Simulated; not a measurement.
# GdAl: which magnetic order is lowest, part 2 of 2

Wanted: the moments of GdAl and the energy of each order that was tried.

Plane-wave spin-polarised DFT; first run at LDA with U = 4.8 eV on Gd f; each input names its own settings.

So far, largest site moment (μB): step 2 (run 1 (ferro ++++)) 7.20; step 3 (run 2 (antiferro ++−−)) 7.17.

In doubt: couplings from runs with rigid moments are approximate, which bears on exchange couplings and what follows from them.

## Step 4: Order 3, typed as antiferro +−−+

Level of this step: LDA with U = 4.8 eV on Gd f; plane-wave spin-polarised DFT, collinear, default PAW files, self-consistent single point.

The density is converged from the given moments; the state reached depends on that start.

input.yaml reads:

```yaml
crystal:
  lattice:
    - [4.584764135, -3.73941371, 0.0]
    - [4.584764135, 3.73941371, 0.0]
    - [0.0, 0.0, 5.59013318]
  atoms:
    - { symbol: Gd, position: [0.66209236, 0.96776268, 0.75], spin: 7.0 }
    - { symbol: Gd, position: [0.96776268, 0.66209236, 0.25], spin: -7.0 }
    - { symbol: Gd, position: [0.33790764, 0.03223732, 0.25], spin: -7.0 }
    - { symbol: Gd, position: [0.03223732, 0.33790764, 0.75], spin: 7.0 }
    - { symbol: Al, position: [0.5, 0.5, 0.0] }
    - { symbol: Al, position: [0.5, 0.5, 0.5] }
    - { symbol: Al, position: [0.19089089, 0.80910911, 0.75] }
    - { symbol: Al, position: [0.80910911, 0.19089089, 0.25] }
magnetization:
  spin_polarized: true
kpoints:
  mp_grid: { grid: [6, 6, 6] }
hamiltonian:
  xc: lda
  hubbard:
    sites: [{ species: Gd, l: f, u_eff: 4.8 }]
    projectors: ortho-atomic
scf:
  occupations: { method: fermi_dirac, width: 0.1 }
  lower_state_search: "off"
checkpoint:
  write: ground.run
  compress: false
  write_wavefunctions: false
  write_every: 100000
```

Command:

```
$ dft run input.yaml --threads 4 --pin off --max-ram 8192MiB --backend cpu --events-out ev --progress --plain --runs-dir out
```

Numbers of over 12 decimals in the logs are rounded to 6 here.

The log of the run:

```text
[...]
Crystal: 8 atoms, lattice volume = 191.678 Å³
Basis set: ecut = 420 eV, 3769 PW (Γ)
Bands: 68, of which v1, the nominal top of the filled ones, is band 42 counted from 1 (41 counted from 0)
Symmetry: 4 space group operations
[...]
k-points: 52 of 216 (time reversal used)
[...]
Starting moments: Σ|m| = 28 μB on 4 of 8 sites
[...]
Free energy (F): -38561.488337 eV
[...]
Internal energy: -38561.279096 eV  (E = F + TS)
E sigma→0 (E₀):  -38561.383716 eV
Entropy (-TS):   -0.209242 eV (-26.155 meV/atom)
Fermi energy:    10.719563 eV
[...]
Occupation matrices written to <dir>
[key lines of the parts left out:]
SCF converged after 17 iterations
Magnetization: 0.0000 μB (42.0000 up, 42.0000 down)
```

The job ended after 76 s (4 threads of Arm Neoverse V1, shared host; peak memory 1.5 GiB).

Site moment by atom:

```csv
atom,site moment (μB)
Gd1,7.18
Gd2,-7.18
Gd3,-7.18
Gd4,7.18
Al5,0.00
Al6,0.00
Al7,0.01
Al8,-0.01
```

The run ends antiferromagnetic, with moments up to 7.18 μB, 3.79 meV an atom above the first run in free energy.

## Step 5: Start 4: antiferro q=(1/2,1/2,0) +−−+−++−

Wavevectors q are in fractions of the reciprocal vectors of the first cell as typed.

The cell is doubled to 16 atoms to hold this order.

input.yaml, the sections that differ from step 4:

```yaml
crystal:
  lattice:
    - [9.16952827, -7.47882742, 0.0]
    - [9.16952827, 0.0, 0.0]
    - [0.0, 0.0, 5.59013318]
  atoms:
    - { symbol: Gd, position: [0.84716484, 0.96776268, 0.75], spin: 7.0 }
    - { symbol: Gd, position: [0.34716484, 0.96776268, 0.75], spin: -7.0 }
    - { symbol: Gd, position: [0.15283516, 0.66209236, 0.25], spin: -7.0 }
    - { symbol: Gd, position: [0.65283516, 0.66209236, 0.25], spin: 7.0 }
    - { symbol: Gd, position: [0.15283516, 0.03223732, 0.25], spin: -7.0 }
    - { symbol: Gd, position: [0.65283516, 0.03223732, 0.25], spin: 7.0 }
    - { symbol: Gd, position: [0.84716484, 0.33790764, 0.75], spin: 7.0 }
    - { symbol: Gd, position: [0.34716484, 0.33790764, 0.75], spin: -7.0 }
    - { symbol: Al, position: [0.0, 0.5, 0.0] }
    - { symbol: Al, position: [0.5, 0.5, 0.0] }
    - { symbol: Al, position: [0.0, 0.5, 0.5] }
    - { symbol: Al, position: [0.5, 0.5, 0.5] }
    - { symbol: Al, position: [0.69089089, 0.80910911, 0.75] }
    - { symbol: Al, position: [0.19089089, 0.80910911, 0.75] }
    - { symbol: Al, position: [0.30910911, 0.19089089, 0.25] }
    - { symbol: Al, position: [0.80910911, 0.19089089, 0.25] }
kpoints:
  mp_grid: { grid: [3, 6, 6] }
# magnetization, hamiltonian, scf, checkpoint: as in step 4
```

The log of the run:

```text
[...]
Crystal: 16 atoms, lattice volume = 383.356 Å³
Basis set: ecut = 420 eV, 7529 PW (Γ)
Bands: 135, of which v1, the nominal top of the filled ones, is band 84 counted from 1 (83 counted from 0)
Symmetry: 8 space group operations
[...]
k-points: 32 of 108
[...]
Starting moments: Σ|m| = 56 μB on 8 of 16 sites
[...]
Free energy (F): -77123.055446 eV
[...]
Internal energy: -77122.618455 eV  (E = F + TS)
E sigma→0 (E₀):  -77122.836950 eV
Entropy (-TS):   -0.436991 eV (-27.312 meV/atom)
Fermi energy:    10.699656 eV
[...]
Occupation matrices written to <dir>
[key lines of the parts left out:]
SCF converged after 17 iterations
Magnetization: 0.0000 μB (84.0000 up, 84.0000 down)
```

Run time: 82 s. Hardware: 4 threads; peak memory 3.3 GiB; 5.3 min of CPU time.

The run ends antiferromagnetic, with moments up to 7.21 μB, 1.13 meV an atom below the first run in free energy.

## Step 6: Ranking

Lowest of the starts tried; no proof of the ground state. Ranking, by row:

```csv
typed order,final state,order kept,energy over the lowest (meV an atom),energy (meV a magnetic atom),largest moment (μB),net moment (μB a cell),atoms
"antiferro q=(1/2,1/2,0) +--+-++-",antiferromagnetic,yes,0,0,7.209,0,16
ferro ++++,ferromagnetic,yes,1.13,2.259,7.2,29.81,8
antiferro ++--,antiferromagnetic,yes,4.806,9.612,7.172,0,8
antiferro +--+,antiferromagnetic,yes,4.923,9.846,7.178,0,8
```

## Step 7: Check by the couplings

Couplings from a run on the lowest state (rigid moments), the nearest shells, then any above a tenth of the largest J:

```csv
pair,distance (Å),mean J (meV),range within the shell (meV)
Gd–Gd,3.37,3.85,0
Gd–Gd,3.39,7.24,0
Gd–Gd,3.61,1.03,0
Gd–Gd,3.92,0.132,0
Gd–Gd,4.96,-0.377,0
Gd–Gd,5.56,0.149,0
Gd–Gd,5.59,0.291,0
Gd–Gd,5.78,-0.417,0
Gd–Gd,6.54,-0.758,0
Gd–Gd,6.80,-0.703,0.11
```

With E = −Σ J e·e over ordered pairs, summed pair by pair out to 8.07 Å, the orders cost (meV a magnetic atom):

```csv
typed order,self-consistent,from the couplings
"antiferro q=(1/2,1/2,0) +--+-++-",0.0,0.0
ferro ++++,2.3,2.6
antiferro ++--,9.6,21.0
antiferro +--+,9.8,16.4
```

## Step 8: What came out

```
lowest state found                : antiferromagnetic (typed antiferro q=(1/2,1/2,0) +−−+−++−)
largest site moment in that state : 7.21 μB
net moment a cell in that state   : 0 μB
next state                        : ferromagnetic, 2.26 meV a magnetic atom higher
```

What this shows: Of the runs that finished, the antiferromagnetic state from the start «antiferro q=(1/2,1/2,0) +−−+−++−» lies lowest, with moments up to 7.21 μB, 2.3 meV a magnetic atom below the next, a ferromagnetic state. The moments on Gd change by no more than 1 % between the orders, so they keep their size. The couplings rank the orders otherwise than the self-consistent runs; why was not tested. These are free energies at a smearing of 0.1 eV; extrapolated to zero width the step to the next state is 1.31 meV a magnetic atom.

To bear in mind: Only free energies at a smearing of 0.1 eV are compared; with states at the Fermi level the differences shift at zero width. Only 4 distinct end states were reached, which is no proof of the ground state: further patterns and wavevectors are not in the ranking. The cell is a computed entry of a database, at its computed volume; whether it is the phase that this substance takes at low temperature was not checked, so the results belong to this structure alone. The program's own search for lower states was off in the run that this rests on. The 4f shell is half filled, so it carries no orbital moment to first order.

[Logs and program files are shortened in this print: banners, set-up blocks, solver, clock and traceback lines can be left out without a mark of their own.]

[Logs are printed without paths, hosts, clocks, repeated set-up lines and the standing remarks that a program may print on its own settings, such as how far it seeks lower states.]

[Hosts, paths, dates, database ids (printed as entryN), source tags and the programs' standing remarks are cut or masked in the printed files.]

[Where a cell is said to come from a database of computed structures, the database is the Materials Project.]
